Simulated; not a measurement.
# The valence band of MgH4Cl2O8 as photoemission sees it

What would valence photoemission of MgH4Cl2O8 look like, and what sets its shape?

Calculated with an electronic-structure code; DFT, PBEsol, plane-wave PAW, default files, scalar-relativistic, in the first sound run; inputs show where later runs differ.

## Step 1: Starting point

The structure is monoclinic, space group P2_1/c (No. 14). The conventional cell has a = 6.678 Å, b = 5.826 Å, c = 9.950 Å, α = 90.00°, β = 97.48°, γ = 90.00°. Cl has 3 O at 1.50 to 1.52 Å nearest. Nearest to Mg lie 6 O at 2.07 to 2.11 Å. Nearest to O lie 2 H at 0.98 Å and 1 Mg at 2.07 Å. Nearest to O lie 1 Cl at 1.51 Å and 1 Mg at 2.08 Å. Nearest to O lie 1 Cl at 1.50 Å. O has 1 Cl at 1.52 Å and 1 Mg at 2.11 Å nearest. Farther neighbours and most contacts between anions are not listed.

## Step 2: The base run

First the ground state, then the DOS by atom and shell, which the cross sections turn into spectra. The DOS is taken on a denser mesh than the density.

Contents of input.yaml:

```yaml
crystal:
  lattice:
    - [6.6783077092, 0.0, 0.0]
    - [0.0, 5.826285, 0.0]
    - [-1.2946896126, 0.0, 9.8651270142]
  atoms:
    - { symbol: Cl, position: [0.742267, 0.684056, 0.259983] }
    - { symbol: Cl, position: [0.257733, 0.184056, 0.240017] }
    - { symbol: Cl, position: [0.257733, 0.315944, 0.740017] }
    - { symbol: Cl, position: [0.742267, 0.815944, 0.759983] }
    - { symbol: Mg, position: [0.5, 0.5, 0.5] }
    - { symbol: Mg, position: [0.5, 0.0, 0.0] }
    - { symbol: O, position: [0.250182, 0.702792, 0.519245] }
    - { symbol: O, position: [0.749818, 0.202792, 0.980755] }
    - { symbol: O, position: [0.749818, 0.297208, 0.480755] }
    - { symbol: O, position: [0.250182, 0.797208, 0.019245] }
    - { symbol: O, position: [0.681866, 0.765214, 0.116659] }
    - { symbol: O, position: [0.318134, 0.265214, 0.383341] }
    - { symbol: O, position: [0.318134, 0.234786, 0.883341] }
    - { symbol: O, position: [0.681866, 0.734786, 0.616659] }
    - { symbol: O, position: [0.8878, 0.854248, 0.330223] }
    - { symbol: O, position: [0.1122, 0.354248, 0.169777] }
    - { symbol: O, position: [0.1122, 0.145752, 0.669777] }
    - { symbol: O, position: [0.8878, 0.645752, 0.830223] }
    - { symbol: O, position: [0.552203, 0.695095, 0.329174] }
    - { symbol: O, position: [0.447797, 0.195095, 0.170826] }
    - { symbol: O, position: [0.447797, 0.304905, 0.670826] }
    - { symbol: O, position: [0.552203, 0.804905, 0.829174] }
    - { symbol: H, position: [0.260997, 0.843778, 0.573472] }
    - { symbol: H, position: [0.739003, 0.343778, 0.926528] }
    - { symbol: H, position: [0.739003, 0.156222, 0.426528] }
    - { symbol: H, position: [0.260997, 0.656222, 0.073472] }
    - { symbol: H, position: [0.133827, 0.724219, 0.449631] }
    - { symbol: H, position: [0.866173, 0.224219, 0.050369] }
    - { symbol: H, position: [0.866173, 0.275781, 0.550369] }
    - { symbol: H, position: [0.133827, 0.775781, 0.949631] }
kpoints:
  mp_grid: { grid: [4, 4, 2] }
  band_path:
    path:
      - [0.0, 0.0, 0.0]
      - [0.0, 0.5, 0.0]
      - [0.0, 0.5, 0.5]
      - [0.0, 0.0, 0.5]
      - [0.0, 0.0, 0.0]
      - [-0.5, 0.0, 0.5]
      - [-0.5, 0.5, 0.5]
      - [0.0, 0.5, 0.0]
      - [-0.5, 0.5, 0.0]
      - [-0.5, 0.0, 0.0]
    npoints: 6
scf:
  occupations: { method: fermi_dirac, width: 0.02 }
  n_extra_bands: 40
hamiltonian:
  xc: pbesol
  pseudopotentials: { kind: paw }
output:
  forces: true
  stress: true
  dos:
    projected:
      site_lists:
        Cl1: [0, 1, 2, 3]
        Mg5: [4, 5]
        O7: [6, 7, 8, 9]
        O11: [10, 11, 12, 13]
        O15: [14, 15, 16, 17]
        O19: [18, 19, 20, 21]
        H23: [22, 23, 24, 25]
        H27: [26, 27, 28, 29]
    de: 0.05
    e_range: [-28, 12]
    nscf_kmesh: { grid: [6, 6, 4] }
  fatbands: true
```

Launch:

```sh
$ dft run input.yaml --threads 4 --pin off --max-ram 8192MiB --backend cpu --events-out ev --progress --plain --runs-dir out
```

Numbers of over 12 decimals in the logs are rounded to 6 here.

What it wrote:

```text
scf.n_extra_bands = 40 over 76 filled bands (N_el = 152.0): the run solves 116 bands
Engine: dft, aarch64-unknown-linux-gnu
Pseudopotentials: kind: paw
Pseudopotential: Cl, paw, valence charge 7, recommended cutoff 420 eV (normal), Cl.paw
Pseudopotential: Mg, paw, valence charge 10, recommended cutoff 420 eV (normal), Mg.paw
Pseudopotential: O, paw, valence charge 6, recommended cutoff 420 eV (normal), O.paw
Pseudopotential: H, paw, valence charge 1, recommended cutoff 420 eV (normal), H.paw
Functional definition: PBEsol
  exchange = pbesol_x
  correlation = pbesol_c
Crystal: 30 atoms, lattice volume = 383.849 Å³
Basis set: ecut = 420 eV, 7527 PW (Γ), exchange–correlation on 90×80×144 points (8 copies of the dense FFT grid, shifted against one another)
Bands: 116, of which v1, the nominal top of the filled ones, is band 76 counted from 1 (75 counted from 0)
Symmetry: 4 space group operations
Space group: P21/c (ITA 14), of the structure as read, at distance tolerance 7.3e-5 Å
k-points: 18 of 32
Non-local potential: Cl, projectors of the file, l = 0: 2, l = 1: 2, l = 2: 2
Non-local potential: Mg, projectors of the file, l = 0: 3, l = 1: 2, l = 2: 1
Non-local potential: O, projectors of the file, l = 0: 2, l = 1: 2, l = 2: 1
Non-local potential: H, projectors of the file, l = 0: 2, l = 1: 1
PAW form: soft (Blöchl's): semilocal exchange-correlation on the pseudo side does not see the compensation charge
PAW frozen core: Cl, regenerated for the run's functional, and the local potential with it (the file was generated under x = pbe(κ = 0.804, μ = 0.219515), c = pbe(β = 0.066725))
PAW frozen core: Mg, regenerated for the run's functional, and the local potential with it (the file was generated under x = pbe(κ = 0.804, μ = 0.219515), c = pbe(β = 0.066725))
PAW frozen core: O, regenerated for the run's functional, and the local potential with it (the file was generated under x = pbe(κ = 0.804, μ = 0.219515), c = pbe(β = 0.066725))
PAW one-centre angular grid: Cl, 110 points (default); XC on 64 Gauss nodes
PAW one-centre angular grid: Mg, 110 points (default); XC on 64 Gauss nodes
PAW one-centre angular grid: O, 110 points (default); XC on 64 Gauss nodes
PAW one-centre angular grid: H, 110 points (default); XC on 64 Gauss nodes
Initial density: superposition of atomic densities (neutral atoms: chi_scale 0, normalization atom), corrected by the library's trained network
Initial wavefunctions: pseudopotential atomic-orbital guess
Functional: x = pbesol(κ = 0.804, μ = 0.123457), c = pbesol(β = 0.046)
SCF iter   1: F=—  HF=-17150.225254 eV  |F-HF|=—  |Δ(HF+E_count)|=         —  Δρ=7.87e-3  dr2=1.66e-1  ethr=1.77e-3  ⟨swp⟩=5.9  Hψ=9143  notcnv=0  defer=263
preconditioner: auto → Resta (q_TF=auto, 2.338 Å⁻¹)  ε∞=2.6  [insulator: Δε(μ)=5.430 eV  Ē_g=17.226 eV  σ=0.020 eV  W_gap=1.00  n_scr=80 (ndim 8)  ℏωp=22.1 eV  f_vac=0.212  D(μ)=0.00/eV (n_scr^D=0)  ε∞_Penn≈2.6]
SCF iter   2: F=—  HF=-17150.190071 eV  |F-HF|=—  |Δ(HF+E_count)|=   3.52e-2  Δρ=2.46e-3  dr2=1.26e-2  ethr=1.09e-4  ⟨swp⟩=2.2  Hψ=3723  notcnv=0  defer=584
SCF iter   3: F=—  HF=-17150.190549 eV  |F-HF|=—  |Δ(HF+E_count)|=   4.79e-4  Δρ=1.16e-3  dr2=3.94e-3  ethr=8.32e-6  ⟨swp⟩=2.1  Hψ=2810  notcnv=0  defer=584
SCF iter   4: F=—  HF=-17150.190945 eV  |F-HF|=—  |Δ(HF+E_count)|=   3.96e-4  Δρ=5.46e-4  dr2=8.27e-4  ethr=2.59e-6  ⟨swp⟩=2.2  Hψ=2531  notcnv=0  defer=584
SCF iter   5: F=—  HF=-17150.191248 eV  |F-HF|=—  |Δ(HF+E_count)|=   3.03e-4  Δρ=1.41e-4  dr2=7.23e-5  ethr=5.44e-7  ⟨swp⟩=2.0  Hψ=2321  notcnv=0  defer=584
SCF iter   6: F=—  HF=-17150.191114 eV  |F-HF|=—  |Δ(HF+E_count)|=   1.35e-4  Δρ=6.09e-5  dr2=1.51e-5  ethr=4.76e-8  ⟨swp⟩=2.1  Hψ=2737  notcnv=0  defer=584
SCF iter   7: F=—  HF=-17150.191130 eV  |F-HF|=—  |Δ(HF+E_count)|=   1.66e-5  Δρ=4.06e-5  dr2=5.79e-6  ethr=9.92e-9  ⟨swp⟩=2.0  Hψ=2631  notcnv=0  defer=584
SCF iter   8: F=—  HF=-17150.191132 eV  |F-HF|=—  |Δ(HF+E_count)|=   1.74e-6  Δρ=1.05e-5  dr2=4.30e-7  ethr=3.81e-9  ⟨swp⟩=2.0  Hψ=2477  notcnv=0  defer=584
SCF iter   9: F=-17150.191132 eV  HF=-17150.191132 eV  |F-HF|=2.02e-8  |Δ(HF+E_count)|=   4.95e-7  Δρ=3.82e-6  dr2=5.00e-8  ethr=6.58e-11  ⟨swp⟩=13.7  Hψ=12243  notcnv=0
SCF 1 converged in 9 iterations: F = -17150.191132 eV  dr2 = 5.00e-8
  greatest PAW one-centre occupation: 1.000 electrons in one spin orbital (limit 2), on the Mg atom at site 5 (counted from 0), in its partial waves of l = 0
NSCF: frozen V_eff on 55 k-points
NSCF: frozen V_eff on 56 k-points
SCF converged after 9 iterations
Free energy (F): -17150.191132 eV
Harris-Foulkes:  -17150.191132 eV  (|F-HF|=2.02e-8)
Internal energy: -17150.191132 eV  (E = F + TS)
E sigma→0 (E₀):  -17150.191132 eV
Fermi energy:    3.376773 eV
--- Per-component energies (eV) ---
  E_band       = -1737.501772
  E_kinetic    = 3716.831153
  E_local      = -14168.510005  (includes V_loc(G=0)·N_el)
  E_nonlocal   = 1099.546986
  E_hartree    = 5185.907271
  E_xc         = -1705.731885
  E_vxc        = -2131.485782  (∫ρ·V_xc dr)
  E_paw        = -5574.668113  (= ΣΔE_a)
  E_vpaw       = -625.723962  (= ΣTr[D̂ρ^β])
  E_aug_tail   = 0.029993  (compensation charges beyond the density's cutoff)
  E_ewald      = -5704.592593
  E_core_change = 0.996059  (= ΣΔE_core)
  E_smearing   = -0.000000  (= −TS)
  E_closure    = -0.000000  (closes the sum)
  Σ components = -17150.191132   (vs F -17150.191132, Δ=0.00e0)
--- Forces (eV/Å), atoms counted from 1 ---
  atom   1  Cl    -0.05706095     0.11519037     0.16456790
  atom   2  Cl     0.05706095     0.11519037    -0.16456790
  atom   3  Cl     0.05706095    -0.11519037    -0.16456790
  atom   4  Cl    -0.05706095    -0.11519037     0.16456790
  atom   5  Mg    -0.00000000     0.00000000     0.00000000
  atom   6  Mg    -0.00000000     0.00000000    -0.00000000
  atom   7  O      0.13283269    -0.03251877     0.10879456
  atom   8  O     -0.13283269    -0.03251877    -0.10879456
  atom   9  O     -0.13283269     0.03251877    -0.10879456
  atom  10  O      0.13283269     0.03251877     0.10879456
  atom  11  O      0.03318388    -0.04439844     0.25618609
  atom  12  O     -0.03318388    -0.04439844    -0.25618609
  atom  13  O     -0.03318388     0.04439844    -0.25618609
  atom  14  O      0.03318388     0.04439844     0.25618609
  atom  15  O     -0.15545325    -0.13300891    -0.04935384
  atom  16  O      0.15545325    -0.13300891     0.04935384
  atom  17  O      0.15545325     0.13300891     0.04935384
  atom  18  O     -0.15545325     0.13300891    -0.04935384
  atom  19  O      0.20820045     0.06770069    -0.20672683
  atom  20  O     -0.20820045     0.06770069     0.20672683
  atom  21  O     -0.20820045    -0.06770069     0.20672683
  atom  22  O      0.20820045    -0.06770069    -0.20672683
  atom  23  H     -0.09021122     0.02817569    -0.03479238
  atom  24  H      0.09021122     0.02817569     0.03479238
  atom  25  H      0.09021122    -0.02817569     0.03479238
  atom  26  H     -0.09021122    -0.02817569    -0.03479238
  atom  27  H     -0.18262656     0.12325765    -0.13829744
  atom  28  H      0.18262656     0.12325765     0.13829744
  atom  29  H      0.18262656    -0.12325765     0.13829744
  atom  30  H     -0.18262656    -0.12325765    -0.13829744
  max |Σ_I F_I| component: 1.39e-16 eV/Å
--- Stress (GPa, compression-positive) ---
       -1.923499      -0.000000      -0.096519
       -0.000000      -1.480597      -0.000000
       -0.096518      -0.000000      -2.070035
  P = ⅓ Tr σ = -1.8247 GPa (-18.247 kbar)
--- Band table (eV; the first three rows and the last of 18) ---
  k-point 0: bands = [... 72 lower, 0.2902, 0.3354, 0.3895, 0.4376, 6.1181, 6.1792, 6.3730, 6.4290, ... 36 higher]
  k-point 1: bands = [... 72 lower, 0.3468, 0.3468, 0.3898, 0.3898, 6.1594, 6.1594, 6.4269, 6.4269, ... 36 higher]
  k-point 2: bands = [... 72 lower, 0.3380, 0.3620, 0.4751, 0.4869, 6.2421, 6.2598, 6.4374, 6.4841, ... 36 higher]
  k-point 17: bands = [... 72 lower, 0.3586, 0.3586, 0.3797, 0.3797, 6.2535, 6.2535, 6.3065, 6.3065, ... 36 higher]
```

It took 86 s on 4 threads of Arm Neoverse V2, shared host; peak memory 1.9 GiB; 5.7 min of CPU time.

This step gave:

- free energy: -17150.1911 eV
- Fermi energy: 3.377 eV
- symmetry operations: 4
- pressure: -1.825 GPa
- gap on the k-mesh: 5.479 eV
- zero of energy: valence-band maximum
- share of occupied states in no projected shell: 0.0165 of the occupied states in the window
- gap on the path: 5.479 eV
- least direct gap on the path: 5.623 eV
- valence top on path: 0 eV

The electronic bands at the labelled points (eV, zero at the valence-band maximum; v1 is the highest filled band, c1 the lowest empty one):

```csv
point,v4,v3,v2,v1,c1,c2,c3,c4
Γ,-0.35,-0.30,-0.25,-0.20,5.48,5.54,5.73,5.79
halfway,-0.30,-0.28,-0.16,-0.15,5.60,5.62,5.80,5.84
Z,-0.25,-0.25,-0.12,-0.12,5.78,5.78,5.85,5.85
halfway,-0.23,-0.23,-0.13,-0.13,5.74,5.74,5.86,5.86
D,-0.21,-0.21,-0.14,-0.14,5.72,5.72,5.85,5.85
halfway,-0.25,-0.25,-0.18,-0.18,5.61,5.61,5.81,5.81
B,-0.29,-0.29,-0.25,-0.25,5.52,5.52,5.79,5.79
halfway,-0.32,-0.31,-0.26,-0.21,5.49,5.54,5.78,5.78
Γ,-0.35,-0.30,-0.25,-0.20,5.48,5.54,5.73,5.79
halfway,-0.24,-0.22,-0.17,-0.10,5.65,5.66,5.74,5.82
A,-0.15,-0.15,-0.08,-0.08,5.74,5.74,5.87,5.87
halfway,-0.21,-0.21,-0.15,-0.15,5.64,5.64,5.80,5.80
E,-0.28,-0.28,-0.26,-0.26,5.61,5.61,5.67,5.67
halfway,-0.27,-0.27,-0.17,-0.17,5.65,5.65,5.78,5.78
Z,-0.25,-0.25,-0.12,-0.12,5.78,5.78,5.85,5.85
halfway,-0.27,-0.27,-0.15,-0.15,5.65,5.65,5.80,5.80
C2,-0.24,-0.24,-0.22,-0.22,5.55,5.55,5.77,5.77
halfway,-0.28,-0.20,-0.14,-0.07,5.55,5.74,5.78,5.87
Y2,-0.18,-0.16,-0.12,0.00,5.70,5.77,5.90,5.94
```

Of the projections kept (Cl s, Cl p, Mg s, O s, O p, H s, not projected), the largest for each band there; the rest of the weight can lie on other orbitals:

```csv
point,v4,v3,v2,v1,c1,c2,c3,c4
Γ,O p 0.75,O p 0.99,O p 0.78,O p 0.81,Cl p 0.34,H s 0.22,Cl p 0.44,Cl p 0.44
Z,O p 0.79,O p 0.79,O p 0.83,O p 0.83,Cl p 0.37,Cl p 0.37,Cl p 0.41,Cl p 0.41
D,O p 0.81,O p 0.81,O p 0.82,O p 0.82,Cl p 0.39,Cl p 0.39,Cl p 0.40,Cl p 0.40
B,O p 0.81,O p 0.81,O p 0.78,O p 0.78,Cl p 0.33,Cl p 0.33,Cl p 0.44,Cl p 0.44
Γ,O p 0.75,O p 0.99,O p 0.78,O p 0.81,Cl p 0.34,H s 0.22,Cl p 0.44,Cl p 0.44
A,O p 0.83,O p 0.83,O p 0.82,O p 0.82,Cl p 0.42,Cl p 0.42,Cl p 0.39,Cl p 0.39
```

The DOS has structure finer than the step of the table below, so its rows give means over 1 eV, whole bins alone (the curve runs from -25.2 to 12.7 eV). Peaks (eV: height): total -23.9: 79.9, -19.2: 73.8, -18.9: 61.9, -7.2: 70.4; O 2p -7.2: 44.7, -2.7: 39.7, -2.5: 53.1, -1.4: 37.8; Cl 3p -18.9: 13.8, -6.6: 11.0, 5.8: 10.1, 6.1: 9.86; O 2s -23.9: 28.6, -19.2: 52.8, -18.9: 43.4, -10.8: 14.2; Cl 3s -23.9: 37.4, -10.8: 6.83.

* holds the states left over by the projection beside any projected weight of its own. DOS against E, zero at the valence-band maximum; means over each step; 7 of 8 lines; values in states/eV/cell:

```csv
E (eV),total,O 2p,Cl 3p,O 2s,Cl 3s,H 1s,Mg 3p*
-24,8.00,1.01,0.247,2.86,3.74,0.0129,1.2e-4
-23,0,0,0,0,0,0,0
-22,0,0,0,0,0,0,0
-21,0,0,0,0,0,0,0
-20,0,0,0,0,0,0,0
-19,24.0,0.888,3.87,16.9,0.00439,1.88,9.1e-4
-18,0,0,0,0,0,0,0
-17,0,0,0,0,0,0,0
-16,0,0,0,0,0,0,0
-15,0,0,0,0,0,0,0
-14,0,0,0,0,0,0,0
-13,0,0,0,0,0,0,0
-12,0,0,0,0,0,0,0
-11,8.00,1.38,0.623,3.90,1.92,0.0334,0.0332
-10,0,0,0,0,0,0,0
-9,0,0,0,0,0,0,0
-8,0,0,0,0,0,0,0
-7,25.0,13.8,5.74,2.63,0.130,2.04,0.385
-6,7.03,3.70,1.78,1.24,0.0187,0.168,0.126
-5,0.579,0.459,0.0123,0.0506,6.2e-4,0.0276,0.00818
-4,7.42,6.09,0.127,0.615,0.00880,0.314,0.128
-3,13.2,12.4,0.131,0.0955,0.00823,0.0514,0.512
-2,14.3,13.6,0.188,0.0905,0.0270,0.0336,0.360
-1,15.6,14.9,0.266,0.0513,0.0779,0.0362,0.322
0,12.8,11.0,0.806,0.0305,0.569,0.0394,0.368
1,0,0,0,0,0,0,0
2,0,0,0,0,0,0,0
3,0,0,0,0,0,0,0
4,0,0,0,0,0,0,0
5,0.282,0.0851,0.102,0.0268,0.00226,0.0223,0.0324
6,17.5,5.87,6.74,1.26,0.252,0.782,2.24
7,9.00,3.41,1.73,0.558,0.906,1.06,1.20
8,5.16,0.728,0.230,0.507,0.0650,2.08,1.30
9,4.46,0.471,0.0504,0.0923,0.0169,1.28,2.46
10,9.73,0.745,0.0806,0.0936,0.0135,1.83,6.65
11,12.1,0.909,0.0886,0.129,0.0343,1.28,8.57
12,10.9,0.579,0.0755,0.0919,0.0270,0.664,8.95
```

Sums over each group's atoms; a table of it gives point samples, which can step over narrow peaks. The DOS of the group by E, zero at the valence-band maximum; 7 of 13 lines; values in states/eV:

```csv
E (eV),O7: O 2p,O11: O 2p,O19: O 2p,O15: O 2p,Cl1: Cl 3p,O15: O 2s,Cl1: Cl 3s
-10.0,0,0,0,0,0,0,0
-7.5,0.472,0.318,0.395,0.156,0.479,0.0262,0.00424
-5.0,0,0,0,0,0,0,0
-2.5,0.912,9.71,5.22,7.64,0.156,0.0121,0.00878
0.0,0.0590,0.718,1.26,1.01,0.292,9.5e-4,0.213
2.5,0,0,0,0,0,0,0
5.0,0,0,0,0,0,0,0
7.5,0.210,0.303,0.461,0.766,0.609,0.0209,0.332
10.0,0.508,0.0548,0.0612,0.109,0.0787,0.00547,0.0120
12.5,0.256,0.0723,0.0674,0.0617,0.0800,0.00549,0.0181
```

This run's widths, added to any smearing of the DOS itself: Gaussian 0.15 eV, Lorentzian 0.05 eV plus 0.05 an eV of depth. Table of intensity by binding energy, zero at the valence-band maximum; values in % of the maximum within 13 eV:

```csv
binding energy (eV),21.2 eV,40.8 eV,60 eV,1486.7 eV,9251.7 eV
-1,0.812,0.773,0.792,0.585,0.418
0,23.1,21.1,21.5,14.2,13.3
1,20.2,20.1,20.2,4.81,1.63
2,35.2,35.3,35.3,8.65,2.78
3,22.2,22.1,22.2,5.97,2.02
4,10.8,10.4,10.6,7.05,3.97
5,5.07,4.30,4.49,4.67,2.70
6,18.1,11.9,13.1,23.0,12.4
7,70.0,44.6,47.8,68.1,35.1
8,6.41,4.42,4.70,6.89,4.15
9,1.63,1.39,1.59,4.60,3.78
10,-,1.63,2.12,12.2,11.7
11,-,9.50,13.3,94.3,94.4
12,-,1.10,1.49,9.49,9.14
13,-,0.492,0.659,3.87,3.43
14,-,0.384,0.529,3.19,2.60
15,-,0.403,0.582,3.76,2.87
16,-,0.548,0.829,5.73,4.17
17,-,1.02,1.61,11.6,8.14
18,-,3.32,5.34,39.4,26.8
19,-,13.2,21.2,157,106
20,-,3.44,5.37,39.7,27.8
21,-,1.15,1.77,13.5,10.6
22,-,0.856,1.29,10.8,10.4
23,-,1.59,2.34,21.8,25.0
24,-,4.43,6.49,62.8,75.5
25,-,1.28,1.88,17.8,21.0
```

Maxima picked by a test of local sharpness, so broad peaks and shoulders can be missing; peaks within 0.45 eV of a curve's cut are left out. Valence peaks, by row, the first 40 of 41 rows:

```csv
photon energy (eV),binding energy (eV),height (% of the maximum within 13 eV),main shell,its share (%)
21.2,7.112,70.63,O 2p,57.96
21.2,6.862,70.04,O 2p,53.59
21.2,4.362,44.47,O 2p,90.67
21.2,2.612,88.36,O 2p,98.05
21.2,1.462,100,O 2p,97.15
21.2,0.4625,89.75,O 2p,94.64
21.2,0.2125,92.45,O 2p,86.88
40.8,23.96,4.485,O 2p,39.52
40.8,19.01,13.28,O 2s,78.86
40.8,10.91,10.04,O 2p,47.76
40.8,7.162,46.67,O 2p,90.44
40.8,4.362,43.35,O 2p,95.31
40.8,2.612,89.22,O 2p,99.49
40.8,1.462,100,O 2p,99.54
40.8,0.4625,87.59,O 2p,99.35
40.8,0.2125,83.67,O 2p,98.34
60,23.96,6.564,O 2s,44.73
60,18.96,21.32,O 2s,84.02
60,10.91,14.04,O 2s,51.02
60,7.112,48.87,O 2p,85.54
60,4.362,44.12,O 2p,93.28
60,2.612,89.14,O 2p,99.18
60,1.462,100,O 2p,99.14
60,0.4625,87.92,O 2p,98.58
60,0.2125,85.11,O 2p,96.29
1487,23.96,63.59,Cl 3s,60.72
1487,18.96,157.7,O 2s,92.61
1487,10.91,100,O 2s,58.41
1487,6.762,79.77,O 2s,55.35
1487,4.362,28.85,O 2s,67.48
1487,2.662,18.83,O 2p,71.39
1487,1.462,22.75,O 2p,67.81
1487,0.2125,59.5,Cl 3s,57.05
9252,23.96,76.41,Cl 3s,77.56
9252,18.96,106.5,O 2s,96.84
9252,10.91,100,Cl 3s,57.83
9252,6.762,41.46,O 2s,75.2
9252,4.362,16.28,O 2s,84.44
9252,2.712,4.805,O 2s,53.52
9252,1.512,6.689,Cl 3s,35.82
```

[end of part 1 of 2]

[Logs are printed without paths, hosts, clocks, repeated set-up lines and the standing remarks that a program may print on its own settings, such as how far it seeks lower states.]

[Hosts, paths, dates, database ids (printed as entryN), source tags and the programs' standing remarks are cut or masked in the printed files.]

[Maps of the electrostatic potential energy from the program leave out the sawtooth potential of an applied field or a dipole correction, so their vacuum need not be flat; work functions include it.]

[Peak lists hold at most the 14 tallest peaks of each spectrum; further lines can be left out.]
